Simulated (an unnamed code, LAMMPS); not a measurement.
# Charge trapping in Ga2O3 with crystalline order left by the classical run (65 atoms)

Aim: add and remove one electron in Ga2O3 with crystalline order left by the classical run (65 atoms), with atoms held and relaxed, and read trapping energy and localisation.

Program: the unnamed code. Level of theory: Kohn-Sham DFT, PBE, PAW (set soft_1), plane waves. Results are calculated unless marked as measured.

## (1) The structure

The cell holds 65 atoms: 26 Ga and 39 O. Cell: a = 8.658 Å, b = 8.658 Å, c = 8.658 Å, α = 90.0°, β = 90.0°, γ = 90.0°. 65 atoms (26 Fe, 39 O) placed at random at 4.44 g/cm³, melted at 5000 K for 10 ps at fixed volume with the Morse and Coulomb pair potential with partial charges (Pedone, Malavasi, Menziani, Cormack and Segre, J. Phys. Chem. B 110, 11780 (2006)). Quenched from 5000 K to 300 K at 100 K/ps and fixed volume, held 10 ps at zero pressure, then minimised at fixed cell. Then Fe was replaced by Ga and the cell scaled by 1.003 (the potential has no terms for the new elements, so the cell is a start for a DFT relaxation).

What the set-up can't give: The quench rate of 100 K/ps is many orders above laboratory rates, so the cell is likely richer in defects and strain than a real sample. The starting topology of bonds comes from the classical model, and needn't be the one that DFT or experiment would give. The Brillouin zone is sampled at Γ only, in a cell whose shortest periodic width is 9 Å.

## (2) Single point at the start

The forces at the start show how far the geometry lies from a minimum of this functional.

File input.yaml:

```yaml
crystal:
  lattice:
    - [8.65831, 0.0, 0.0]
    - [0.0, 8.65831, 0.0]
    - [0.0, 0.0, 8.65831]
  atoms:
    - { symbol: Ga, position: [0.82692, 0.2082, 0.53643] }
    - { symbol: Ga, position: [0.2589, 0.57853, 0.27365] }
    - { symbol: Ga, position: [0.54117, 0.40649, 0.11762] }
    - { symbol: Ga, position: [0.05527, 0.53816, 0.99994] }
    - { symbol: Ga, position: [0.77039, 0.00244, 0.22593] }
    - { symbol: Ga, position: [0.20508, 0.69494, 0.69455] }
    - { symbol: Ga, position: [0.43763, 0.90279, 0.31372] }
    - { symbol: Ga, position: [0.92221, 0.18678, 0.91538] }
    - { symbol: Ga, position: [0.46566, 0.23531, 0.39637] }
    - { symbol: Ga, position: [0.539, 0.07878, 0.97057] }
    - { symbol: Ga, position: [0.59085, 0.57322, 0.46296] }
    - { symbol: Ga, position: [0.1483, 0.38267, 0.54738] }
    - { symbol: Ga, position: [0.85962, 0.81686, 0.88048] }
    - { symbol: Ga, position: [0.59263, 0.33103, 0.71105] }
    - { symbol: Ga, position: [0.47468, 0.7581, 0.94121] }
    - { symbol: Ga, position: [0.32009, 0.42074, 0.84012] }
    - { symbol: Ga, position: [0.15833, 0.89642, 0.0344] }
    - { symbol: Ga, position: [0.11326, 0.0792, 0.36559] }
    - { symbol: Ga, position: [0.29668, 0.09624, 0.7053] }
    - { symbol: Ga, position: [0.86888, 0.51662, 0.72096] }
    - { symbol: Ga, position: [0.60842, 0.91571, 0.61171] }
    - { symbol: Ga, position: [0.96606, 0.68265, 0.42439] }
    - { symbol: Ga, position: [0.01092, 0.94804, 0.63574] }
    - { symbol: Ga, position: [0.75792, 0.65692, 0.14699] }
    - { symbol: Ga, position: [0.22627, 0.2497, 0.10267] }
    - { symbol: Ga, position: [0.93151, 0.3677, 0.2639] }
    - { symbol: O, position: [0.27103, 0.46978, 0.06224] }
    - { symbol: O, position: [0.48265, 0.77167, 0.49105] }
    - { symbol: O, position: [0.44123, 0.20337, 0.16667] }
    - { symbol: O, position: [0.35837, 0.94768, 0.93629] }
    - { symbol: O, position: [0.16644, 0.32292, 0.32553] }
    - { symbol: O, position: [0.02188, 0.89078, 0.41601] }
    - { symbol: O, position: [0.61676, 0.03362, 0.39511] }
    - { symbol: O, position: [0.8199, 0.29581, 0.75448] }
    - { symbol: O, position: [0.74475, 0.12999, 0.03042] }
    - { symbol: O, position: [0.2338, 0.21796, 0.87925] }
    - { symbol: O, position: [0.73655, 0.42998, 0.20978] }
    - { symbol: O, position: [0.13532, 0.06521, 0.15335] }
    - { symbol: O, position: [0.84615, 0.59195, 0.93707] }
    - { symbol: O, position: [0.75299, 0.69891, 0.36762] }
    - { symbol: O, position: [0.37912, 0.62211, 0.7947] }
    - { symbol: O, position: [0.12002, 0.72388, 0.91902] }
    - { symbol: O, position: [0.00461, 0.32995, 0.05166] }
    - { symbol: O, position: [0.92752, 0.44062, 0.49481] }
    - { symbol: O, position: [0.32384, 0.07143, 0.4282] }
    - { symbol: O, position: [0.55345, 0.61732, 0.07581] }
    - { symbol: O, position: [0.44368, 0.47013, 0.33127] }
    - { symbol: O, position: [0.64022, 0.31381, 0.49666] }
    - { symbol: O, position: [0.57687, 0.90356, 0.13665] }
    - { symbol: O, position: [0.10089, 0.47039, 0.76184] }
    - { symbol: O, position: [0.51902, 0.10187, 0.71702] }
    - { symbol: O, position: [0.66168, 0.54757, 0.66593] }
    - { symbol: O, position: [0.5186, 0.33565, 0.91022] }
    - { symbol: O, position: [0.01896, 0.58265, 0.2233] }
    - { symbol: O, position: [0.99668, 0.99345, 0.8605] }
    - { symbol: O, position: [0.89589, 0.16183, 0.33118] }
    - { symbol: O, position: [0.88107, 0.84437, 0.10649] }
    - { symbol: O, position: [0.80804, 0.0079, 0.62283] }
    - { symbol: O, position: [0.28268, 0.784, 0.20529] }
    - { symbol: O, position: [0.18335, 0.60301, 0.48967] }
    - { symbol: O, position: [0.64981, 0.84591, 0.83209] }
    - { symbol: O, position: [0.07445, 0.16984, 0.58741] }
    - { symbol: O, position: [0.35629, 0.33738, 0.62039] }
    - { symbol: O, position: [0.94495, 0.72574, 0.66462] }
    - { symbol: O, position: [0.22111, 0.90184, 0.66272] }
kpoints:
  mp_grid: { grid: [1, 1, 1] }
hamiltonian:
  xc: pbe
  pseudopotentials: { kind: paw, paw: { folder: soft_1 } }
scf:
  occupations: { method: fixed }
output:
  forces: true
```

Started as:

```console
dft run input.yaml --threads 4 --pin off --max-ram 8192MiB --backend cpu --events-out ev --progress --plain --runs-dir out
```

Numbers of over 12 decimals in the logs are rounded to 6 here.

Output:

```text
Engine: dft, x86_64-unknown-linux-gnu
Pseudopotentials: kind: paw
Pseudopotential: Ga, paw, valence charge 13, recommended cutoff 420 eV (normal), soft_1/Ga.paw
Pseudopotential: O, paw, valence charge 6, recommended cutoff 420 eV (normal), soft_1/O.paw
Functional definition: PBE
  parameter kappa = 0.804
  parameter beta = 0.066725
  exchange = pbe_x(kappa = kappa, mu = beta*pi^2/3)
  correlation = pbe_c(beta = beta)
Crystal: 65 atoms, lattice volume = 649.082 Å³
Basis set: ecut = 420 eV, 12797 PW (Γ), exchange–correlation on 120×120×120 points (8 copies of the dense FFT grid, shifted against one another)
Bands: 351, of which v1, the nominal top of the filled ones, is band 286 counted from 1 (285 counted from 0)
Symmetry: 1 space group operations
Space group: P1 (ITA 1), of the structure as read, at distance tolerance 8.7e-5 Å
k-points: 1
Non-local potential: Ga, projectors of the file, l = 0: 2, l = 1: 2, l = 2: 3, l = 3: 1
Non-local potential: O, projectors of the file, l = 0: 2, l = 1: 2, l = 2: 1
PAW form: soft (Blöchl's): semilocal exchange-correlation on the pseudo side does not see the compensation charge
PAW one-centre angular grid: Ga, 590 points (default); XC on 64 Gauss nodes
PAW one-centre angular grid: O, 110 points (default); XC on 64 Gauss nodes
Initial density: superposition of atomic densities (chi_scale 0.1, normalization cell, long waves kept (reshape's long-wave potential 0.13 eV rms))
Initial wavefunctions: pseudopotential atomic-orbital guess
Functional: x = pbe(κ = 0.804, μ = 0.219515), c = pbe(β = 0.066725)
SCF iter   1: F=—  HF=-120513.474756 eV  |F-HF|=—  |Δ(HF+E_count)|=         —  Δρ=1.24e-1  dr2=4.67e1  ethr=3.10e-3  ⟨swp⟩=4.0  Hψ=926  notcnv=0  defer=58
preconditioner: auto → Resta (q_TF=auto, 2.671 Å⁻¹)  ε∞=4.5  [insulator: Δε(μ)=2.179 eV  Ē_g=18.726 eV  n_scr=202 (ndim 8)  ℏωp=34.9 eV  f_vac=0.001  ε∞_Penn≈4.5]
SCF iter   2: F=—  HF=-120501.611334 eV  |F-HF|=—  |Δ(HF+E_count)|=    1.19e1  Δρ=5.59e-2  dr2=9.37e0  ethr=3.10e-3  ⟨swp⟩=2.0  Hψ=636  notcnv=0  defer=58
SCF iter   3: F=—  HF=-120498.229457 eV  |F-HF|=—  |Δ(HF+E_count)|=    3.38e0  Δρ=1.63e-2  dr2=1.25e0  ethr=1.64e-3  ⟨swp⟩=3.0  Hψ=542  notcnv=0  defer=60
SCF iter   4: F=—  HF=-120497.879475 eV  |F-HF|=—  |Δ(HF+E_count)|=   3.50e-1  Δρ=4.83e-3  dr2=1.21e-1  ethr=2.18e-4  ⟨swp⟩=2.0  Hψ=554  notcnv=0  defer=62
SCF iter   5: F=—  HF=-120497.953144 eV  |F-HF|=—  |Δ(HF+E_count)|=   7.37e-2  Δρ=2.71e-3  dr2=3.55e-2  ethr=2.12e-5  ⟨swp⟩=2.0  Hψ=654  notcnv=0  defer=63
SCF iter   6: F=—  HF=-120497.968619 eV  |F-HF|=—  |Δ(HF+E_count)|=   1.55e-2  Δρ=1.06e-3  dr2=7.31e-3  ethr=6.21e-6  ⟨swp⟩=2.0  Hψ=412  notcnv=0  defer=63
SCF iter   7: F=—  HF=-120497.972763 eV  |F-HF|=—  |Δ(HF+E_count)|=   4.14e-3  Δρ=5.35e-4  dr2=1.79e-3  ethr=1.28e-6  ⟨swp⟩=2.0  Hψ=568  notcnv=0  defer=63
SCF iter   8: F=—  HF=-120497.972880 eV  |F-HF|=—  |Δ(HF+E_count)|=   1.17e-4  Δρ=9.51e-5  dr2=7.85e-5  ethr=3.13e-7  ⟨swp⟩=2.0  Hψ=563  notcnv=0  defer=59
SCF iter   9: F=—  HF=-120497.972663 eV  |F-HF|=—  |Δ(HF+E_count)|=   2.16e-4  Δρ=6.60e-5  dr2=2.27e-5  ethr=1.37e-8  ⟨swp⟩=2.0  Hψ=579  notcnv=0  defer=58
SCF iter  10: F=—  HF=-120497.972662 eV  |F-HF|=—  |Δ(HF+E_count)|=   1.05e-6  Δρ=1.56e-5  dr2=1.56e-6  ethr=3.97e-9  ⟨swp⟩=2.0  Hψ=574  notcnv=0  defer=58
SCF iter  11: F=—  HF=-120497.972664 eV  |F-HF|=—  |Δ(HF+E_count)|=   1.59e-6  Δρ=7.24e-6  dr2=2.91e-7  ethr=2.73e-10  ⟨swp⟩=2.0  Hψ=579  notcnv=0  defer=58
SCF iter  12: F=-120497.972664 eV  HF=-120497.972664 eV  |F-HF|=7.00e-9  |Δ(HF+E_count)|=   4.46e-8  Δρ=3.50e-6  dr2=7.01e-8  ethr=1.75e-11  ⟨swp⟩=4.0  Hψ=1209  notcnv=0
SCF 1 converged in 12 iterations: F = -120497.972664 eV  dr2 = 7.01e-8
  greatest PAW one-centre occupation: 0.998 electrons in one spin orbital (limit 2), on the Ga atom at site 22 (counted from 0), in its partial waves of l = 2
SCF converged after 12 iterations
Free energy (F): -120497.972664 eV
Harris-Foulkes:  -120497.972664 eV  (|F-HF|=7.00e-9)
Internal energy: -120497.972664 eV  (E = F + TS)
E sigma→0 (E₀):  -120497.972664 eV
Fermi energy:    9.420011 eV
--- Per-component energies (eV) ---
  E_band       = -238.253766
  E_kinetic    = 9524.577292
  E_local      = -43743.931084  (includes V_loc(G=0)·N_el)
  E_nonlocal   = -204.433757
  E_hartree    = 25951.155310
  E_xc         = -4404.459545
  E_vxc        = -4986.060802  (∫ρ·V_xc dr)
  E_paw        = -58392.006253  (= ΣΔE_a)
  E_vpaw       = -12730.760062  (= ΣTr[D̂ρ^β])
  E_aug_tail   = 0.025057  (compensation charges beyond the density's cutoff)
  E_ewald      = -49228.899683
  E_smearing   = -0.000000  (= −TS)
  E_closure    = -0.000000  (closes the sum)
  Σ components = -120497.972664   (vs F -120497.972664, Δ=0.00e0)
--- Forces (eV/Å), atoms counted from 1 ---
  atom   1  Ga     0.54439646    -0.23816711     0.23928872
  atom   2  Ga    -0.42479401     0.23860593    -0.05466853
  atom   3  Ga     0.42310211    -0.07123413     0.16510681
  atom   4  Ga    -0.07622419     0.23913452    -0.03052576
  atom   5  Ga    -1.28227782    -0.12991093    -0.80327476
  atom   6  Ga    -0.39494372    -0.60824744     0.46087357
  atom   7  Ga     0.74676290    -0.10767278    -0.04362383
  atom   8  Ga    -1.25055009    -0.05240749     0.04038377
  atom   9  Ga    -0.07392791    -0.76361413    -0.30983612
  atom  10  Ga     0.24106495    -0.41090977     0.59153586
  atom  11  Ga     0.71768599     0.98332415    -0.06353999
  atom  12  Ga    -0.44065459     0.20243864    -0.19685597
  atom  13  Ga    -0.25109666    -0.33810316     0.62719639
  atom  14  Ga     0.17889198     0.17154409    -0.25103841
[...]
atom  64  O      0.08714048    -0.06072216     0.01390513
  atom  65  O     -0.04542062     0.30086960    -0.20293868
  max |Σ_I F_I| component: 5.10e-5 eV/Å
```

It took 5.7 s on 4 threads of AMD EPYC 7B13 (Zen 3), shared host; peak memory 0.97 GiB; 20 s of CPU time.

Reading the cycles: dr2 is the Hartree energy of the density residual (eV), the measure of convergence; HF is the Harris–Foulkes estimate of the energy, which meets the free energy F at convergence.

The r.m.s. force at the start is 0.37 eV/Å.

## (3) Relaxation

The atoms are relaxed in the fixed cell, aiming at the force tolerance of the input.

File input.yaml:

```yaml
crystal:
  lattice:
    - [8.65831, 0.0, 0.0]
    - [0.0, 8.65831, 0.0]
    - [0.0, 0.0, 8.65831]
  atoms:
    [... the 65 atom lines of step 2 ...]
kpoints:
  mp_grid: { grid: [1, 1, 1] }
hamiltonian:
  xc: pbe
  pseudopotentials: { kind: paw, paw: { folder: soft_1 } }
scf:
  occupations: { method: fixed }
output:
  forces: true
relax:
  f_tol: 0.05
  max_steps: 120
```

Output:

```text
[...]
Crystal: 65 atoms, lattice volume = 649.082 Å³
Basis set: ecut = 420 eV, 12797 PW (Γ), exchange–correlation on 120×120×120 points (8 copies of the dense FFT grid, shifted against one another)
Bands: 351, of which v1, the nominal top of the filled ones, is band 286 counted from 1 (285 counted from 0)
Symmetry: 1 space group operations
[...]
k-points: 1
[...]
SCF iter   1: F=—  HF=-120513.474756 eV  |F-HF|=—  |Δ(HF+E_count)|=         —  Δρ=1.24e-1  dr2=4.67e1  ethr=3.10e-3  ⟨swp⟩=4.0  Hψ=926  notcnv=0  defer=58
[...]
SCF iter   8: F=—  HF=-120497.972587 eV  |F-HF|=—  |Δ(HF+E_count)|=   1.24e-4  Δρ=9.51e-5  dr2=7.84e-5  ethr=3.13e-7  ⟨swp⟩=2.0  Hψ=563  notcnv=0  defer=63
SCF iter   9: F=-120497.972650 eV  HF=-120497.972663 eV  |F-HF|=1.36e-5  |Δ(HF+E_count)|=   7.67e-5  Δρ=6.58e-5  dr2=2.26e-5  ethr=1.09e-8  ⟨swp⟩=4.0  Hψ=1154  notcnv=0
SCF 1 converged in 9 iterations: F = -120497.972650 eV  dr2 = 2.26e-5
[...]
relax step   1: F+E_penalty+E_count = -120497.97264991 eV  Δ(F+E_penalty+E_count) = +0.000e0 eV  max|allowed force component| = 1.282e0 eV/Å  Δτ_max = 0.0000 Å  (9 SCF iters, dr2 threshold 6.25e-5 eV, accepted)
[...]
relax step   2: F+E_penalty+E_count = -120498.81353416 eV  Δ(F+E_penalty+E_count) = -8.409e-1 eV  max|allowed force component| = 9.131e-1 eV/Å  Δτ_max = 0.0848 Å  (6 SCF iters, dr2 threshold 1.00e-4 eV, accepted)
[...]
relax step   3: F+E_penalty+E_count = -120499.39386902 eV  Δ(F+E_penalty+E_count) = -5.803e-1 eV  max|allowed force component| = 6.867e-1 eV/Å  Δτ_max = 0.1197 Å  (7 SCF iters, dr2 threshold 5.21e-5 eV, accepted)
relax step   4: F+E_penalty+E_count = -120499.82048547 eV  Δ(F+E_penalty+E_count) = -4.266e-1 eV  max|allowed force component| = 3.697e-1 eV/Å  Δτ_max = 0.2000 Å  (7 SCF iters, dr2 threshold 1.00e-4 eV, accepted)
relax step   5: F+E_penalty+E_count = -120499.96291796 eV  Δ(F+E_penalty+E_count) = -1.424e-1 eV  max|allowed force component| = 8.541e-2 eV/Å  Δτ_max = 0.2000 Å  (7 SCF iters, dr2 threshold 3.96e-5 eV, accepted)
[...]
relax step   6: F+E_penalty+E_count = -120499.97046611 eV  Δ(F+E_penalty+E_count) = -7.548e-3 eV  max|allowed force component| = 2.710e-2 eV/Å  Δτ_max = 0.0630 Å  (8 SCF iters, accepted)
SCF converged after 8 iterations
Free energy (F): -120499.970466 eV
[...]
Internal energy: -120499.970466 eV  (E = F + TS)
E sigma→0 (E₀):  -120499.970466 eV
Fermi energy:    9.499929 eV
[...]
Σ components = -120499.970466   (vs F -120499.970466, Δ=0.00e0)
--- Forces (eV/Å), atoms counted from 1 ---
  atom   1  Ga     0.00494439    -0.00069089    -0.00712109
  atom   2  Ga    -0.00511691    -0.00397967    -0.00288200
  atom   3  Ga     0.00622728     0.00853845     0.01007859
  atom   4  Ga     0.00769834    -0.00435519     0.00820461
[...]
atom  65  O      0.01003269     0.00750055     0.00211420
  max |Σ_I F_I| component: 3.39e-5 eV/Å
--- Relaxed structure (6 steps of the walk, 6 accepted, 0 SCFs on fresh bases) ---
  F+E_penalty+E_count = -120499.97046611 eV   max|allowed force component| = 2.710e-2 eV/Å
  atoms:
    - { symbol: Ga, position: [0.838532, 0.221955, 0.526858] }
    - { symbol: Ga, position: [0.257170, 0.562850, 0.277619] }
    - { symbol: Ga, position: [0.543521, 0.416458, 0.111215] }
    - { symbol: Ga, position: [0.054963, 0.537641, 0.996224] }
[...]
- { symbol: O, position: [0.212461, 0.905165, 0.664019] }
```

Run time: 24 s. Hardware: 4 threads; peak memory 0.97 GiB; 88 s of CPU time.

The relaxation converged after 6 steps, 2.00 eV below its start, with a largest force component of 0.027 eV/Å.

(Part 1 of 4 ends here.)

[Logs are printed without paths, hosts, clocks, repeated set-up lines and the standing remarks that a program may print on its own settings, such as how far it seeks lower states.]

[Hosts, paths, dates, database ids (printed as entryN), source tags and the programs' standing remarks are cut or masked in the printed files.]
